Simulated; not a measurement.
# Charge state 0 of Si_N in GaN (P6_3mc)

One charge state (0) of a substitutional impurity in GaN (P6_3mc), run in a cell of 72 host atoms with 1 N taken out and 1 Si put in.

Method: plane-wave PAW DFT, r2SCAN; relaxation and single points of a defect supercell.

## (1) Starting point

The cell holds 72 atoms: 36 Ga, 35 N and 1 Si. Its edges and angles: a = 9.550 Å, b = 9.550 Å, c = 10.368 Å, α = 90.0°, β = 90.0°, γ = 120.0°. It derives from GaN (space group P6_3mc). Nearest the centre at fractional (0.556, 0.444, 0.438): Si35 at 0.00 Å, Ga26 at 1.95 Å, Ga58 at 1.95 Å, Ga34 at 1.95 Å, Ga33 at 1.95 Å, N28 at 3.18 Å, N32 at 3.18 Å, N60 at 3.18 Å.

As a file:

```xyz
72
Lattice="9.5498 0.0000 0.0000 -4.7749 8.2704 0.0000 0.0000 0.0000 10.3677" Properties=species:S:1:pos:R:3 pbc="T T T"
Ga    1.5916    0.9189    2.5873
Ga    0.0000    1.8379    5.1792
N     1.5916    0.9189    4.5405
N     0.0000    1.8379    1.9486
Ga    1.5916    0.9189    7.7711
Ga    0.0000    1.8379   10.3630
N     1.5916    0.9189    9.7243
N     0.0000    1.8379    7.1324
Ga    0.0000    3.6757    2.5873
Ga   -1.5916    4.5947    5.1792
N     0.0000    3.6757    4.5405
N    -1.5916    4.5947    1.9486
Ga    0.0000    3.6757    7.7711
Ga   -1.5916    4.5947   10.3630
N     0.0000    3.6757    9.7243
N    -1.5916    4.5947    7.1324
Ga   -1.5916    6.4325    2.5873
Ga   -3.1833    7.3515    5.1792
N    -1.5916    6.4325    4.5405
N    -3.1833    7.3515    1.9486
Ga   -1.5916    6.4325    7.7711
Ga   -3.1833    7.3515   10.3630
N    -1.5916    6.4325    9.7243
N    -3.1833    7.3515    7.1324
Ga    4.7749    0.9189    2.5873
Ga    3.1833    1.8379    5.1792
N     4.7749    0.9189    4.5405
N     3.1833    1.8379    1.9486
Ga    4.7749    0.9189    7.7711
Ga    3.1833    1.8379   10.3630
N     4.7749    0.9189    9.7243
N     3.1833    1.8379    7.1324
Ga    3.1833    3.6757    2.5873
Ga    1.5916    4.5947    5.1792
Si    3.1833    3.6757    4.5405
N     1.5916    4.5947    1.9486
Ga    3.1833    3.6757    7.7711
Ga    1.5916    4.5947   10.3630
N     3.1833    3.6757    9.7243
N     1.5916    4.5947    7.1324
Ga    1.5916    6.4325    2.5873
Ga    0.0000    7.3515    5.1792
N     1.5916    6.4325    4.5405
N     0.0000    7.3515    1.9486
Ga    1.5916    6.4325    7.7711
Ga    0.0000    7.3515   10.3630
N     1.5916    6.4325    9.7243
N     0.0000    7.3515    7.1324
Ga    7.9582    0.9189    2.5873
Ga    6.3665    1.8379    5.1792
N     7.9582    0.9189    4.5405
N     6.3665    1.8379    1.9486
Ga    7.9582    0.9189    7.7711
Ga    6.3665    1.8379   10.3630
N     7.9582    0.9189    9.7243
N     6.3665    1.8379    7.1324
Ga    6.3665    3.6757    2.5873
Ga    4.7749    4.5947    5.1792
N     6.3665    3.6757    4.5405
N     4.7749    4.5947    1.9486
Ga    6.3665    3.6757    7.7711
Ga    4.7749    4.5947   10.3630
N     6.3665    3.6757    9.7243
N     4.7749    4.5947    7.1324
Ga    4.7749    6.4325    2.5873
Ga    3.1833    7.3515    5.1792
N     4.7749    6.4325    4.5405
N     3.1833    7.3515    1.9486
Ga    4.7749    6.4325    7.7711
Ga    3.1833    7.3515   10.3630
N     4.7749    6.4325    9.7243
N     3.1833    7.3515    7.1324
```

The host's dielectric constants go in as inputs: (5.83, 5.83, 6.02) for the electrons alone, (10.10, 10.10, 11.19) with the ions, computed on the host (DFPT, PBEsol, on the r2SCAN cell), and a cell off the functional's own equilibrium shifts the ionic part.

The cell's shortest repeat is 9.5 Å.

Spin is on, and the cell's moment is fixed at 1 μB.

## (2) Geometry, r2SCAN

Random displacements of about 0.05 Å break the site symmetry at the start, so that the relaxation can reach a distorted minimum if there is one. Forces are taken at one point at (¼, ¼, ¼). The electron count is odd, so at least one spin is unpaired; this run locks the moment at 1 μB.

q0_M1.relax/input.yaml

```yaml
crystal:
  lattice:
    - [9.54981763, 0.0, 0.0]
    - [-4.77490882, 8.27038467, 0.0]
    - [0.0, 0.0, 10.36766323]
  atoms:
    - { symbol: Ga, position: [0.22222222, 0.11111111, 0.24955312] }
    - { symbol: Ga, position: [0.11111111, 0.22222222, 0.49955312] }
    - { symbol: "N", position: [0.22222222, 0.11111111, 0.43794688] }
    - { symbol: "N", position: [0.11111111, 0.22222222, 0.18794688] }
    - { symbol: Ga, position: [0.22222222, 0.11111111, 0.74955312] }
    - { symbol: Ga, position: [0.11111111, 0.22222222, 0.99955312] }
    - { symbol: "N", position: [0.22222222, 0.11111111, 0.93794688] }
    - { symbol: "N", position: [0.11111111, 0.22222222, 0.68794688] }
    - { symbol: Ga, position: [0.22222222, 0.44444444, 0.24955312] }
    - { symbol: Ga, position: [0.11111111, 0.55555556, 0.49955312] }
    - { symbol: "N", position: [0.22222222, 0.44444444, 0.43794688] }
    - { symbol: "N", position: [0.11111111, 0.55555556, 0.18794688] }
    - { symbol: Ga, position: [0.22222222, 0.44444444, 0.74955312] }
    - { symbol: Ga, position: [0.11111111, 0.55555556, 0.99955312] }
    - { symbol: "N", position: [0.22222222, 0.44444444, 0.93794688] }
    - { symbol: "N", position: [0.11111111, 0.55555556, 0.68794688] }
    - { symbol: Ga, position: [0.22222222, 0.77777778, 0.24955312] }
    - { symbol: Ga, position: [0.11111111, 0.88888889, 0.49955312] }
    - { symbol: "N", position: [0.22222222, 0.77777778, 0.43794688] }
    - { symbol: "N", position: [0.11111111, 0.88888889, 0.18794688] }
    - { symbol: Ga, position: [0.22222222, 0.77777778, 0.74955312] }
    - { symbol: Ga, position: [0.11111111, 0.88888889, 0.99955312] }
    - { symbol: "N", position: [0.22222222, 0.77777778, 0.93794688] }
    - { symbol: "N", position: [0.11111111, 0.88888889, 0.68794688] }
    - { symbol: Ga, position: [0.55555556, 0.11111111, 0.24955312] }
    - { symbol: Ga, position: [0.44444444, 0.22222222, 0.49955312] }
    - { symbol: "N", position: [0.55555556, 0.11111111, 0.43794688] }
    - { symbol: "N", position: [0.44444444, 0.22222222, 0.18794688] }
    - { symbol: Ga, position: [0.55555556, 0.11111111, 0.74955312] }
    - { symbol: Ga, position: [0.44444444, 0.22222222, 0.99955312] }
    - { symbol: "N", position: [0.55555556, 0.11111111, 0.93794688] }
    - { symbol: "N", position: [0.44444444, 0.22222222, 0.68794688] }
    - { symbol: Ga, position: [0.55555556, 0.44444444, 0.24955312] }
    - { symbol: Ga, position: [0.44444444, 0.55555556, 0.49955312] }
    - { symbol: Si, position: [0.55555556, 0.44444444, 0.43794688] }
    - { symbol: "N", position: [0.44444444, 0.55555556, 0.18794688] }
    - { symbol: Ga, position: [0.55555556, 0.44444444, 0.74955312] }
    - { symbol: Ga, position: [0.44444444, 0.55555556, 0.99955312] }
    - { symbol: "N", position: [0.55555556, 0.44444444, 0.93794688] }
    - { symbol: "N", position: [0.44444444, 0.55555556, 0.68794688] }
    - { symbol: Ga, position: [0.55555556, 0.77777778, 0.24955312] }
    - { symbol: Ga, position: [0.44444444, 0.88888889, 0.49955312] }
    - { symbol: "N", position: [0.55555556, 0.77777778, 0.43794688] }
    - { symbol: "N", position: [0.44444444, 0.88888889, 0.18794688] }
    - { symbol: Ga, position: [0.55555556, 0.77777778, 0.74955312] }
    - { symbol: Ga, position: [0.44444444, 0.88888889, 0.99955312] }
    - { symbol: "N", position: [0.55555556, 0.77777778, 0.93794688] }
    - { symbol: "N", position: [0.44444444, 0.88888889, 0.68794688] }
    - { symbol: Ga, position: [0.88888889, 0.11111111, 0.24955312] }
    - { symbol: Ga, position: [0.77777778, 0.22222222, 0.49955312] }
    - { symbol: "N", position: [0.88888889, 0.11111111, 0.43794688] }
    - { symbol: "N", position: [0.77777778, 0.22222222, 0.18794688] }
    - { symbol: Ga, position: [0.88888889, 0.11111111, 0.74955312] }
    - { symbol: Ga, position: [0.77777778, 0.22222222, 0.99955312] }
    - { symbol: "N", position: [0.88888889, 0.11111111, 0.93794688] }
    - { symbol: "N", position: [0.77777778, 0.22222222, 0.68794688] }
    - { symbol: Ga, position: [0.88888889, 0.44444444, 0.24955312] }
    - { symbol: Ga, position: [0.77777778, 0.55555556, 0.49955312] }
    - { symbol: "N", position: [0.88888889, 0.44444444, 0.43794688] }
    - { symbol: "N", position: [0.77777778, 0.55555556, 0.18794688] }
    - { symbol: Ga, position: [0.88888889, 0.44444444, 0.74955312] }
    - { symbol: Ga, position: [0.77777778, 0.55555556, 0.99955312] }
    - { symbol: "N", position: [0.88888889, 0.44444444, 0.93794688] }
    - { symbol: "N", position: [0.77777778, 0.55555556, 0.68794688] }
    - { symbol: Ga, position: [0.88888889, 0.77777778, 0.24955312] }
    - { symbol: Ga, position: [0.77777778, 0.88888889, 0.49955312] }
    - { symbol: "N", position: [0.88888889, 0.77777778, 0.43794688] }
    - { symbol: "N", position: [0.77777778, 0.88888889, 0.18794688] }
    - { symbol: Ga, position: [0.88888889, 0.77777778, 0.74955312] }
    - { symbol: Ga, position: [0.77777778, 0.88888889, 0.99955312] }
    - { symbol: "N", position: [0.88888889, 0.77777778, 0.93794688] }
    - { symbol: "N", position: [0.77777778, 0.88888889, 0.68794688] }
  host:
    repeats: [3, 3, 2]
    atoms:
      - { symbol: Ga, position: [0.66666667, 0.33333333, 0.49910624] }
      - { symbol: Ga, position: [0.33333333, 0.66666667, 0.99910624] }
      - { symbol: "N", position: [0.66666667, 0.33333333, 0.87589376] }
      - { symbol: "N", position: [0.33333333, 0.66666667, 0.37589376] }
basis:
  ecutwfc: 500
  xc_grid: 2
hamiltonian:
  xc: r2scan
  pseudopotentials: { kind: paw, paw: { folder: soft_1 } }
kpoints:
  mp_grid: { grid: [1, 1, 1], shift: [0.25, 0.25, 0.25] }
magnetization:
  spin_polarized: true
  initial_magnetization: 1
  spin_locking: { lock_magnetization: hard }
scf:
  occupations: { method: fixed }
  max_iter: 60
output:
  forces: true
  charged_corrections:
    epsilon: [5.83, 5.83, 6.02]
    static_epsilon: [10.1, 10.1, 11.19]
    defect_position: [0.555556, 0.444444, 0.437947]
relax:
  f_tol: 0.02
  max_steps: 80
  random_displacement: { amplitude: 0.05, seed: 6163 }
checkpoint:
  write: "../q0_M1.relax.run"
  compress: false
  write_wavefunctions: true
  write_every: 100000
```

Run with:

```console
dft run input.yaml --threads 4 --pin off --max-ram 15073MiB --backend cpu --events-out ev --progress --plain --runs-dir out
```

Numbers of over 12 decimals in the logs are rounded to 6 here.

Output:

```text
[... repeated set-up lines and file paths are left out, and long positions are rounded to six places ...]
Warning: This run holds its total moment fixed (magnetization.spin_locking.lock_magnetization: hard) and mixes its density by anderson or broyden (scf.mixing.algorithm, typed or taken by auto). [...]
Engine: dft, x86_64-unknown-linux-gnu
Pseudopotentials: kind: paw
Pseudopotential: Ga, paw, valence charge 13, recommended cutoff 500 eV (meta_gga), soft_1/Ga.paw
Pseudopotential: N, paw, valence charge 5, recommended cutoff 500 eV (meta_gga), soft_1/N.paw
Pseudopotential: Si, paw, valence charge 4, recommended cutoff 500 eV (meta_gga), soft_1/Si.paw
Functional definition: r2SCAN
  parameter k0 = 0.174
  parameter k1 = 0.065
  parameter a1 = 4.9479
  exchange = r2scan_x(k0 = k0, k1 = k1, a1 = a1)
  correlation = r2scan_c
Crystal: 72 atoms, lattice volume = 818.845 Å³
Basis set: ecut = 500 eV, 20899 PW (Γ), exchange–correlation on 144×144×160 points (8 copies of the dense FFT grid, shifted against one another)
Bands: 396, of which v1, the nominal top of the filled ones, is band 324 counted from 1 (323 counted from 0)
Symmetry: 1 space group operations
k-points: 1
Non-local potential: Ga, projectors of the file, l = 0: 2, l = 1: 2, l = 2: 3, l = 3: 1
Non-local potential: N, projectors of the file, l = 0: 2, l = 1: 2, l = 2: 1
Non-local potential: Si, projectors of the file, l = 0: 2, l = 1: 2, l = 2: 1
PAW form: soft (Blöchl's): semilocal exchange-correlation on the pseudo side does not see the compensation charge
PAW frozen core: Ga, regenerated for the run's functional (the file was generated under x = pbe(κ = 0.804, μ = 0.219515), c = pbe(β = 0.066725))
PAW frozen core: N, regenerated for the run's functional (the file was generated under x = pbe(κ = 0.804, μ = 0.219515), c = pbe(β = 0.066725))
PAW frozen core: Si, regenerated for the run's functional (the file was generated under x = pbe(κ = 0.804, μ = 0.219515), c = pbe(β = 0.066725))
PAW one-centre angular grid: Ga, 590 points (default); XC on 160 Gauss nodes
PAW one-centre angular grid: N, 302 points (default); XC on 160 Gauss nodes
PAW one-centre angular grid: Si, 302 points (default); XC on 160 Gauss nodes
Initial density: superposition of atomic densities (chi_scale 0.1, normalization cell, long waves kept (reshape's long-wave potential 0.37 eV rms))
Starting moments: Σ|m| = 1 μB on 72 of 72 sites
Initial wavefunctions: pseudopotential atomic-orbital guess
Functional: x = r2scan, c = r2scan; τ floored in thin density (d = 2e-4 eV/Å³)
SCF iter   1: F=—  HF=-150612.319673 eV  |F-HF|=—  |Δ(HF+E_count)|=         —  Δρ=5.63e-2 (↑5.59e-2 ↓5.63e-2)  dr2=9.33e1  dr2_τ=2.36e0  dr2_m=3.37e-2  M=1.000 μB ∫|m|=1.034 μB  β_m=1.20  ethr=3.10e-3  ⟨swp⟩=5.0  Hψ=2318  notcnv=0  defer=138
preconditioner: auto → Resta (q_TF=auto, 2.623 Å⁻¹)  ε∞=4.5  [insulator: Δε(μ)=0.056 eV  Ē_g=17.747 eV  n_scr=236 (ndim 8)  ℏωp=33.0 eV  f_vac=0.000  ε∞_Penn≈4.5]
spin=Collinear: Resta preconditioning applied to the charge; magnetization (m = ρ↑ − ρ↓) channel mixes plain (no charge-response kernel on spin).
SCF iter   2: F=—  HF=-150597.757719 eV  |F-HF|=—  |Δ(HF+E_count)|=    1.46e1  Δρ=3.64e-2 (↑3.64e-2 ↓3.60e-2)  dr2=3.62e1  dr2_τ=1.15e-1  dr2_m=1.30e-2  M=1.000 μB ∫|m|=1.230 μB  β_m=1.20  ethr=3.10e-3  ⟨swp⟩=2.5  Hψ=1071  notcnv=0  defer=135  κ⁻¹=1.0e0(r=1)
SCF iter   3: F=—  HF=-150594.294049 eV  |F-HF|=—  |Δ(HF+E_count)|=    3.46e0  Δρ=1.63e-2 (↑1.59e-2 ↓1.63e-2)  dr2=5.37e0  dr2_τ=3.03e-2  dr2_m=1.55e-2  M=1.000 μB ∫|m|=1.323 μB  β_m=1.20  ethr=3.10e-3  ⟨swp⟩=3.0  Hψ=2194  notcnv=0  defer=135  κ⁻¹=8.7e-2(r=2)
SCF iter   4: F=—  HF=-150594.188184 eV  |F-HF|=—  |Δ(HF+E_count)|=   1.06e-1  Δρ=8.93e-3 (↑8.93e-3 ↓8.74e-3)  dr2=1.51e0  dr2_τ=1.45e-2  dr2_m=1.99e-3  M=1.000 μB ∫|m|=1.220 μB  β_m=1.20  ethr=8.29e-4  ⟨swp⟩=2.5  Hψ=882  notcnv=0  defer=140  κ⁻¹=1.3e-2(r=3)
SCF iter   5: F=—  HF=-150594.146476 eV  |F-HF|=—  |Δ(HF+E_count)|=   4.17e-2  Δρ=2.59e-3 (↑2.59e-3 ↓2.53e-3)  dr2=2.19e-1  dr2_τ=1.67e-3  dr2_m=1.68e-3  M=1.000 μB ∫|m|=1.166 μB  β_m=1.20  ethr=2.33e-4  ⟨swp⟩=2.0  Hψ=1090  notcnv=0  defer=139  κ⁻¹=1.9e-3(r=4)
SCF iter   6: F=—  HF=-150594.176314 eV  |F-HF|=—  |Δ(HF+E_count)|=   2.98e-2  Δρ=1.62e-3 (↑1.50e-3 ↓1.62e-3)  dr2=5.84e-2  dr2_τ=3.00e-4  dr2_m=4.39e-4  M=1.000 μB ∫|m|=1.163 μB  β_m=1.20  ethr=3.39e-5  ⟨swp⟩=2.0  Hψ=1061  notcnv=0  defer=141  κ⁻¹=6.8e-4(r=5)
SCF iter   7: F=—  HF=-150594.196004 eV  |F-HF|=—  |Δ(HF+E_count)|=   1.97e-2  Δρ=9.68e-4 (↑9.68e-4 ↓9.38e-4)  dr2=1.60e-2  dr2_τ=7.33e-5  dr2_m=1.47e-4  M=1.000 μB ∫|m|=1.164 μB  β_m=1.20  ethr=9.02e-6  ⟨swp⟩=2.5  Hψ=1242  notcnv=0  defer=141  κ⁻¹=1.3e-4(r=6)
SCF iter   8: F=—  HF=-150594.200920 eV  |F-HF|=—  |Δ(HF+E_count)|=   4.92e-3  Δρ=4.38e-4 (↑4.38e-4 ↓4.32e-4)  dr2=3.68e-3  dr2_τ=1.56e-5  dr2_m=5.68e-5  M=1.000 μB ∫|m|=1.163 μB  β_m=1.20  ethr=2.47e-6  ⟨swp⟩=2.0  Hψ=1241  notcnv=0  defer=141  κ⁻¹=4.6e-5(r=7)
SCF iter   9: F=—  HF=-150594.202008 eV  |F-HF|=—  |Δ(HF+E_count)|=   1.09e-3  Δρ=2.13e-4 (↑1.49e-4 ↓2.13e-4)  dr2=8.37e-4  dr2_τ=4.58e-6  dr2_m=5.12e-5  M=1.000 μB ∫|m|=1.163 μB  β_m=1.20  ethr=5.68e-7  ⟨swp⟩=2.0  Hψ=1190  notcnv=0  defer=141  κ⁻¹=1.2e-5(r=8)
[...]
relax step   3: F+E_penalty+E_count = -150599.48879265 eV  Δ(F+E_penalty+E_count) = -7.237e-1 eV  max|allowed force component| = 2.063e0 eV/Å  Δτ_max = 0.2000 Å  (8 SCF iters, dr2 threshold 1.00e-4 eV, accepted)
relax step   4: F+E_penalty+E_count = -150599.69267240 eV  Δ(F+E_penalty+E_count) = -2.039e-1 eV  max|allowed force component| = 4.170e-1 eV/Å  Δτ_max = 0.1095 Å  (7 SCF iters, dr2 threshold 1.00e-4 eV, accepted)
relax step   5: F+E_penalty+E_count = -150599.70586295 eV  Δ(F+E_penalty+E_count) = -1.319e-2 eV  max|allowed force component| = 6.121e-2 eV/Å  Δτ_max = 0.0240 Å  (7 SCF iters, dr2 threshold 1.09e-5 eV, accepted)
relax step   6: F+E_penalty+E_count = -150599.70678975 eV  Δ(F+E_penalty+E_count) = -9.268e-4 eV  max|allowed force component| = 2.314e-2 eV/Å  Δτ_max = 0.0042 Å  (9 SCF iters, accepted)
[...]
relax step   7: F+E_penalty+E_count = -150599.70685060 eV  Δ(F+E_penalty+E_count) = -6.085e-5 eV  max|allowed force component| = 7.811e-3 eV/Å  Δτ_max = 0.0009 Å  (6 SCF iters, accepted)
NSCF: frozen V_eff on 1 k-points
the band table was solved once a step of the walk had ended and its energy, with any forces and stress, was formed, with the checks that follow a solve (2931 applications of the Hamiltonian). They found nothing against the state; [...]
iter 1 solved again at ethr=1.45e-11 eV; its pass at ethr=3.10e-3 eV (dr2=9.36e-8 eV) is discarded
SCF iter   1: F=—  HF=-150599.706851 eV  |F-HF|=—  |Δ(HF+E_count)|=         —  Δρ=1.65e-6 (↑1.65e-6 ↓1.63e-6)  dr2=9.35e-8  dr2_τ=2.94e-10  dr2_m=4.91e-10  M=1.000 μB ∫|m|=1.174 μB  β_m=1.20  ethr=1.45e-11  ⟨swp⟩=1.0  Hψ=2202  notcnv=0
SCF iter   2: F=-150599.706851 eV  HF=-150599.706851 eV  |F-HF|=3.35e-9  |Δ(HF+E_count)|=   1.18e-8  Δρ=1.26e-6 (↑1.26e-6 ↓1.26e-6)  dr2=5.69e-8  dr2_τ=1.80e-10  dr2_m=9.10e-11  M=1.000 μB ∫|m|=1.174 μB  ethr=1.45e-11  ⟨swp⟩=3.0  Hψ=1663  notcnv=0
SCF 8 converged in 2 iterations: F = -150599.706851 eV  dr2 = 5.69e-8
NSCF: frozen V_eff on 1 k-points
the band table was solved once a step of the walk had ended and its energy, with any forces and stress, was formed, with the checks that follow a solve (2240 applications of the Hamiltonian). They found nothing against the state; [...]
SCF converged after 2 iterations
Stability not checked: this state was not tested for a lower state beside it, because the mixer in use, unlike msr1, does not test its closes by its own steps (another_mixer; see scf.mixing.algorithm and scf.lower_state_search)
Magnetization: 1.0000 μB (324.0000 up, 323.0000 down)
Absolute magnetization: 1.1795 μB (∫|ρ↑−ρ↓|, with the PAW one-centre terms)
Spin contamination: 0.0067 ħ² per cell (⟨S²⟩ above its minimum at these occupations)
Per-site moments (μB) at R_I (Å): [(8.449668188827767e-5, 0.801412), (-0.000359644, 0.799994), (0.000657225, 0.781992), [... 69 left out ...]
Free energy (F): -150599.706851 eV
Harris-Foulkes:  -150599.706851 eV  (|F-HF|=3.35e-9)
Internal energy: -150599.706851 eV  (E = F + TS)
E sigma→0 (E₀):  -150599.706851 eV
Fermi energy:    10.298558 (↑ 10.205316, ↓ 10.298558) eV
--- Per-component energies (eV) ---
  E_band       = -466.881054
  E_kinetic    = 8591.548000
  E_local      = -51265.398073  (includes V_loc(G=0)·N_el)
  E_nonlocal   = -1922.701665
  E_hartree    = 32560.825105
  E_xc         = -4176.075424
  E_vxc        = -5024.216050  (∫ρ·V_xc dr)
  E_paw        = -77471.097911  (= ΣΔE_a)
  E_vpaw       = -16240.434952  (= ΣTr[D̂ρ^β])
  E_aug_tail   = 0.000957  (compensation charges beyond the density's cutoff)
  E_vtau       = 272.670378  (kinetic-family band-sum trace: ∫τ·v_τ [+ j·A + Jᵃ·Aᵃ] dr)
  E_ewald      = -56892.186287
  E_core_change = -24.621553  (= ΣΔE_core)
  E_smearing   = -0.000000  (= −TS)
  E_closure    = -0.000000  (closes the sum)
  Σ components = -150599.706851   (vs F -150599.706851, Δ=0.00e0)
--- Forces (eV/Å), atoms counted from 1 ---
  atom   1  Ga    -0.00008370     0.00028884    -0.00055241
  atom   2  Ga     0.00025638    -0.00046458    -0.00072139
  [... 23 atoms left out ...]
  atom  26  Ga     0.00126196     0.00376728    -0.00053981
  [... 1 atom left out ...]
  atom  28  N      0.00052459     0.00007093     0.00039664
  [... 3 atoms left out ...]
  atom  32  N     -0.00033650     0.00077626     0.00074404
  atom  33  Ga    -0.00208003     0.00122850     0.00641798
  atom  34  Ga    -0.00538433     0.00527082     0.00267771
  atom  35  Si     0.00335154    -0.00606247    -0.00778765
  atom  36  N     -0.00021857     0.00045168    -0.00105097
  [... 21 atoms left out ...]
  atom  58  Ga     0.00125123     0.00164647     0.00182760
  [... 1 atom left out ...]
  atom  60  N      0.00092354    -0.00042556     0.00004641
  [... 3 atoms left out ...]
  atom  64  N     -0.00174375    -0.00094265    -0.00076715
  [... 8 atoms left out ...]
  max |Σ_I F_I| component: 2.54e-3 eV/Å
--- Band table (eV) ---
  k-point 0 ↑: bands = ["-7.0971", "-6.9030", "-6.8631", "-6.7924", [... 388 left out ...] "18.8319", "18.9050", "18.9788", "19.0784"]
  k-point 0 ↓: bands = ["-7.0828", "-6.8812", "-6.8541", "-6.7742", [... 388 left out ...] "18.8563", "18.9439", "19.0083", "19.1092"]
--- Relaxed structure (7 steps of the walk, 7 accepted, 0 SCFs on fresh bases) ---
  F+E_penalty+E_count = -150599.70685060 eV   max|allowed force component| = 7.811e-3 eV/Å
  atoms:
    - { symbol: Ga, position: [0.224684, 0.111231, 0.248712] }
    - { symbol: Ga, position: [0.110798, 0.221862, 0.499325] }
    [... 23 atoms left out ...]
    - { symbol: Ga, position: [0.425674, 0.196199, 0.510229] }
    [... 1 atom left out ...]
    - { symbol: N, position: [0.441107, 0.213602, 0.176039] }
    [... 3 atoms left out ...]
    - { symbol: N, position: [0.441310, 0.215062, 0.696518] }
    - { symbol: Ga, position: [0.558471, 0.442613, 0.218624] }
    - { symbol: Ga, position: [0.430356, 0.570521, 0.514938] }
    - { symbol: Si, position: [0.556434, 0.444542, 0.431512] }
    - { symbol: N, position: [0.443078, 0.558050, 0.178195] }
    [... 21 atoms left out ...]
    - { symbol: Ga, position: [0.804759, 0.575230, 0.510119] }
    [... 1 atom left out ...]
    - { symbol: N, position: [0.787430, 0.559870, 0.175997] }
    [... 3 atoms left out ...]
    - { symbol: N, position: [0.785953, 0.559751, 0.696484] }
    [... 8 atoms left out ...]
```

Wall time 7.1 min (4 threads of Intel Xeon 6975P-C (Granite Rapids), shared host); peak memory 5 GiB; 27 min of CPU time.

[end of part 1 of 2]

[Logs are printed without paths, hosts, clocks, repeated set-up lines and the standing remarks that a program may print on its own settings, such as how far it seeks lower states.]

[Hosts, paths, dates, database ids (printed as entryN), source tags and the programs' standing remarks are cut or masked in the printed files.]

[A defect's name tells the site on which it was built; relaxed atoms can leave that site.]

[For some hosts the program warned that the k-mesh of the response run may be too coarse for force constants and the static dielectric constant; such warnings are not shown here.]
